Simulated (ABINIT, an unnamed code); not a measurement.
# Converging GW for MgTe (F-43m) in ABINIT, part 2 of 2

Wanted: a converged G0W0 gap of MgTe (F-43m), or an estimate of the limit.

ABINIT 10.8.3; LDA and many-body steps on it, plane waves. Known limits of the many-body steps: not at the basis limit; exchange with frozen shells missing; no spin-orbit coupling.

So far. Step 3 (Screening, 4×4×4 mesh, 26 bands, screening to 62.6 eV): Local fields lower ε∞ by 14 %. Step 4 (26 bands, 62.6 eV): The gap on the mesh goes from 2.18 eV to 3.69 eV, a correction of +1.51 eV.

**6. 57 bands, 114.3 eV**

This step: G0W0 on LDA, plane waves, norm-conserving pseudopotentials.

Input file run.abi:

```
acell 3*1.0 Angstrom
rprim 
  -0.000000000000 3.231998823900 3.231998823900
  3.231998823900 -0.000000000000 3.231998823900
  3.231998823900 3.231998823900 -0.000000000000
ntypat 2
znucl 12 52
natom 2
typat 1 2
xred 
  0.000000000000 0.000000000000 0.000000000000
  0.750000000000 0.750000000000 0.750000000000
pp_dirpath "pseudos"
pseudos "Mg.upf, Te.upf"
ecut 38
ngkpt 4 4 4
nshiftk 1
shiftk 0 0 0
kptopt 1
chksymbreak 0
istwfk *1
occopt 1
irdwfk 1
optdriver 4
nband 57
gwcalctyp 0
ecutsigx 38
symsigma 1
nkptgw 1
kptgw 
  0.0000000000 0.0000000000 0.0000000000
bdgw 
  11 17
ecuteps 4.2
irdscr 1
ppmodel 1
indata_prefix "in"
outdata_prefix "out"
tmpdata_prefix "tmp"
```

Started as:

```
OMP_NUM_THREADS=1 mpirun -n 4 abinit run.abi > log
```

Numbers of over 12 decimals in the logs are rounded to 6 here.

The program printed:

```text
.Version 10.8.3 of ABINIT. v10.8.2 released Aug 2026.

 Symmetries : space group F-4 3 m (#216); Bravais cF (face-center cubic)
[... echo of the input left out ...]
== DATASET  1 ==================================================================
-   mpi_nproc: 4, omp_nthreads: 1 (-1 if OMP is not activated)

--- !DatasetInfo
iteration_state: {dtset: 1, }
dimensions: {natom: 2, nkpt: 8, mband: 57, nsppol: 1, nspinor: 1, nspden: 1, mpw: 5120, }
cutoff_energies: {ecut:  38.0, pawecutdg:  -1.0, }
electrons: {nelect:   2.60000000E+01, charge:   0.00000000E+00, occopt:   1.00000000E+00, tsmear:   1.00000000E-02, }

 SIGMA: Calculation of the GW corrections

 Based on a program developped by R.W. Godby, V. Olevano, G. Onida, and L. Reining.
 Incorporated in ABINIT by V. Olevano, G.-M. Rignanese, and M. Torrent.
.Using double precision arithmetic ; gwpc =  8

[... cell and pseudopotentials left out ...]
--------------------------------------------------------------------------------

 ==== K-mesh for the wavefunctions ====
 Number of points in the irreducible wedge :     8
[... list of points left out ...]
 Together with 24 symmetry operations and time-reversal symmetry
 yields    64 points in the full Brillouin Zone.

 ==== Q-mesh for screening function ====
 Number of points in the irreducible wedge :     8
[... list of points left out ...]
 Together with 24 symmetry operations and time-reversal symmetry
 yields    64 points in the full Brillouin Zone.

 vcoul_init : cutoff-mode = AUXILIARY_FUNCTION
 q-points for optical limit:   1
     1)      0.000010    0.000020    0.000030
 setmesh: FFT mesh size selected  =    48x   48x   48
          total number of points  =       110592

 Number of electrons calculated from density =   26.0000; Expected =   26.0000
[...]
number of q-points in BZ                           64
 number of frequencies for dSigma/dE                 9
 frequency step for dSigma/dE [eV]                0.25
 number of omega for Sigma on real axis              0
 max omega for Sigma on real axis  [eV]           0.00
 zcut for avoiding poles [eV]                     0.10

 EPSILON^-1 parameters (SCR file):
 dimension of the eps^-1 matrix on file            169
 dimension of the eps^-1 matrix used               169
 number of plane-waves for wavefunctions          5029
 number of bands                                    57
 number of q-points in IBZ                           8
 number of frequencies                               2
 number of real frequencies                          1
 number of imag frequencies                          1

 matrix elements of self-energy operator (all in [eV])

 Perturbative Calculation

--- !SelfEnergy_ee
iteration_state: {dtset: 1, }
kpoint     : [   0.000,    0.000,    0.000, ]
spin       : 1
KS_gap     :    2.177
QP_gap     :    3.742
Delta_QP_KS:    1.565
data: !SigmaeeData |
     Band     E0 <VxcDFT>   SigX SigC(E0)      Z dSigC/dE  Sig(E)    E-E0       E
       11   1.467 -12.024 -14.958   1.832   0.786  -0.272 -12.891  -0.866   0.601
       12   1.467 -12.024 -14.958   1.832   0.786  -0.272 -12.891  -0.866   0.601
       13   1.467 -12.024 -14.958   1.832   0.786  -0.272 -12.891  -0.866   0.601
       14   3.644  -9.878  -5.995  -3.019   0.808  -0.237  -9.180   0.699   4.343
       15   6.878  -9.214  -4.419  -3.624   0.796  -0.257  -8.283   0.931   7.809
       16   6.878  -9.214  -4.419  -3.624   0.796  -0.257  -8.283   0.931   7.809
       17   6.878  -9.214  -4.419  -3.624   0.796  -0.257  -8.283   0.931   7.809

== END DATASET(S) ==============================================================
================================================================================

 -outvars: echo values of variables after computation  --------
           etotal      0.0000000000E+00
            nband          57
             nkpt           8
          spgroup         216
 [... the other variables as echoed above ...]

 Calculation completed.
```

Numbers from this step:

* G0W0 gap on the points computed: 3.742 eV
* starting gap on the mesh: 2.177 eV
* k of the valence top: 0, 0, 0
* k of the conduction bottom: 0, 0, 0
* Z at the valence top: 0.786
* Z at the conduction bottom: 0.808
* least direct G0W0 gap on the computed points: 3.742 eV

Against G0W0 in ABINIT (4×4×4 mesh, 26 bands, screening to 62.6 eV, Godby-Needs plasmon pole), the gap moves by +0.056 eV.

**7. Screening, 4×4×4 mesh, 122 bands, screening to 176.9 eV**

This step: RPA screening on LDA, plane waves, norm-conserving pseudopotentials.

run.abi: that of step 6 with these lines changed.

```diff
@@ -23,15 +23,8 @@
 irdwfk 1
-optdriver 4
-nband 57
-gwcalctyp 0
-ecutsigx 38
-symsigma 1
-nkptgw 1
-kptgw 
-  0.0000000000 0.0000000000 0.0000000000
-bdgw 
-  11 17
-ecuteps 4.2
-irdscr 1
-ppmodel 1
+optdriver 3
+nband 122
+ecuteps 6.5
+inclvkb 2
+awtr 1
+symchi 1
 indata_prefix "in"
```

The program printed:

```text
.Version 10.8.3 of ABINIT. v10.8.2 released Aug 2026.

 Symmetries : space group F-4 3 m (#216); Bravais cF (face-center cubic)
[... echo of the input left out ...]
== DATASET  1 ==================================================================
-   mpi_nproc: 4, omp_nthreads: 1 (-1 if OMP is not activated)

--- !DatasetInfo
iteration_state: {dtset: 1, }
dimensions: {natom: 2, nkpt: 8, mband: 122, nsppol: 1, nspinor: 1, nspden: 1, mpw: 5120, }
cutoff_energies: {ecut:  38.0, pawecutdg:  -1.0, }
[...]
--------------------------------------------------------------------------------
[... chi0 elements left out ...]
 For q-point:  0.000010 0.000020 0.000030
  dielectric constant =   6.7281
  dielectric constant without local fields =   7.8647

  Average fulfillment of the sum rule on Im[epsilon] for q-point    1 :     67.89  [%]
[... wings left out ...]
  q-point number  2        q = ( 0.250000, 0.000000, 0.000000) [r.l.u.]
--------------------------------------------------------------------------------
[... chi0 elements left out ...]
  Average fulfillment of the sum rule on Im[epsilon] for q-point    2 :     82.94  [%]

 [... 6 further q-points ...]
```

Numbers from this step:

```yaml
eps_infinity_with_local_fields_on_this_mesh_along_the_program_s_q_direction: 6.728
the_same_without_local_fields: 7.865
plasma_frequency: 23.04 eV
plane_waves_in_the_screening_matrix: 339
```

**8. 122 bands, 176.9 eV**

This step: G0W0 on LDA, plane waves, norm-conserving pseudopotentials.

run.abi: that of step 7 with these lines changed.

```diff
@@ -23,8 +23,15 @@
 irdwfk 1
-optdriver 3
+optdriver 4
 nband 122
+gwcalctyp 0
+ecutsigx 38
+symsigma 1
+nkptgw 1
+kptgw 
+  0.0000000000 0.0000000000 0.0000000000
+bdgw 
+  11 17
 ecuteps 6.5
-inclvkb 2
-awtr 1
-symchi 1
+irdscr 1
+ppmodel 1
 indata_prefix "in"
```

The program printed:

```text
.Version 10.8.3 of ABINIT. v10.8.2 released Aug 2026.

 Symmetries : space group F-4 3 m (#216); Bravais cF (face-center cubic)
[... echo of the input left out ...]
== DATASET  1 ==================================================================
-   mpi_nproc: 4, omp_nthreads: 1 (-1 if OMP is not activated)

--- !DatasetInfo
iteration_state: {dtset: 1, }
dimensions: {natom: 2, nkpt: 8, mband: 122, nsppol: 1, nspinor: 1, nspden: 1, mpw: 5120, }
cutoff_energies: {ecut:  38.0, pawecutdg:  -1.0, }
[...]
15   6.878  -9.214  -4.419  -3.865   0.795  -0.257  -8.475   0.738   7.616
       16   6.878  -9.214  -4.419  -3.865   0.795  -0.257  -8.475   0.738   7.616
       17   6.878  -9.214  -4.419  -3.865   0.795  -0.257  -8.475   0.738   7.616

== END DATASET(S) ==============================================================
================================================================================

 -outvars: echo values of variables after computation  --------
           etotal      0.0000000000E+00
            nband         122
             nkpt           8
          spgroup         216
 [... the other variables as echoed above ...]

 Calculation completed.
```

Numbers from this step:

```yaml
g0w0_gap_on_the_points_computed: 3.815 eV
starting_gap_on_the_mesh: 2.177 eV
k_of_the_valence_top: 0, 0, 0
k_of_the_conduction_bottom: 0, 0, 0
least_direct_g0w0_gap_on_the_computed_points: 3.815 eV
```

Against G0W0 in ABINIT (4×4×4 mesh, 57 bands, screening to 114.3 eV, Godby-Needs plasmon pole), the gap moves by +0.073 eV.

**9. The runs together**

```csv
run,mesh,bands,screening cutoff (eV),DFT gap (eV),gap on the mesh (eV),direct (eV),ε∞ used
"26 bands, 62.6 eV",4×4×4,26,62.6,2.177,3.686,3.686,6.68
"57 bands, 114.3 eV",4×4×4,57,114.3,2.177,3.742,3.742,6.70
"122 bands, 176.9 eV",4×4×4,122,176.9,2.177,3.815,3.815,6.73
```

**10. Outcome**

| Property | Result |
| --- | --- |
| 26 bands, 62.6 eV | 3.686 eV |
| 57 bands, 114.3 eV | 3.742 eV |
| 122 bands, 176.9 eV | 3.815 eV |
| known limits | not at the basis limit; exchange with frozen shells missing; no spin-orbit coupling |

What this shows: From the first rung to the last the gap moves by +0.13 eV. The steps are not yet shrinking, so no limit is drawn. In the G0W0 runs levels were corrected at 1 k point alone, so a gap called «on the mesh» is the least over those, and an edge elsewhere would be missed. The norm-conserving file of at least one element keeps a d shell over frozen s and p shells of the same row. Exchange with those shells is missing from the self-energy, an error of 0.3 to 0.9 eV in cases checked, whose sign depends on which edge lies on those atoms. The many-body steps are scalar-relativistic: spin-orbit coupling is not in them.

[Paths, hosts, dates, memory and timing lines, banners, echoed tables and standing remarks are left out of the program output.]

[Logs are printed without paths, hosts, clocks, repeated set-up lines and the standing remarks that a program may print on its own settings, such as how far it seeks lower states.]

[Runs of the session that timed out or met a known fault of the program may be left out.]

[Hosts, paths, dates, database ids (printed as entryN), source tags and the programs' standing remarks are cut or masked in the printed files.]

[G0W0 gaps are taken among the corrected bands and points alone; a level outside them can change the order at an edge.]

[Where the unnamed code stands beside ABINIT at settings called matched, ABINIT's density can come from a denser mesh and the files from another edition; pairs whose starting gaps differed by over 0.03 eV were left out, so agreement reads better than it is.]
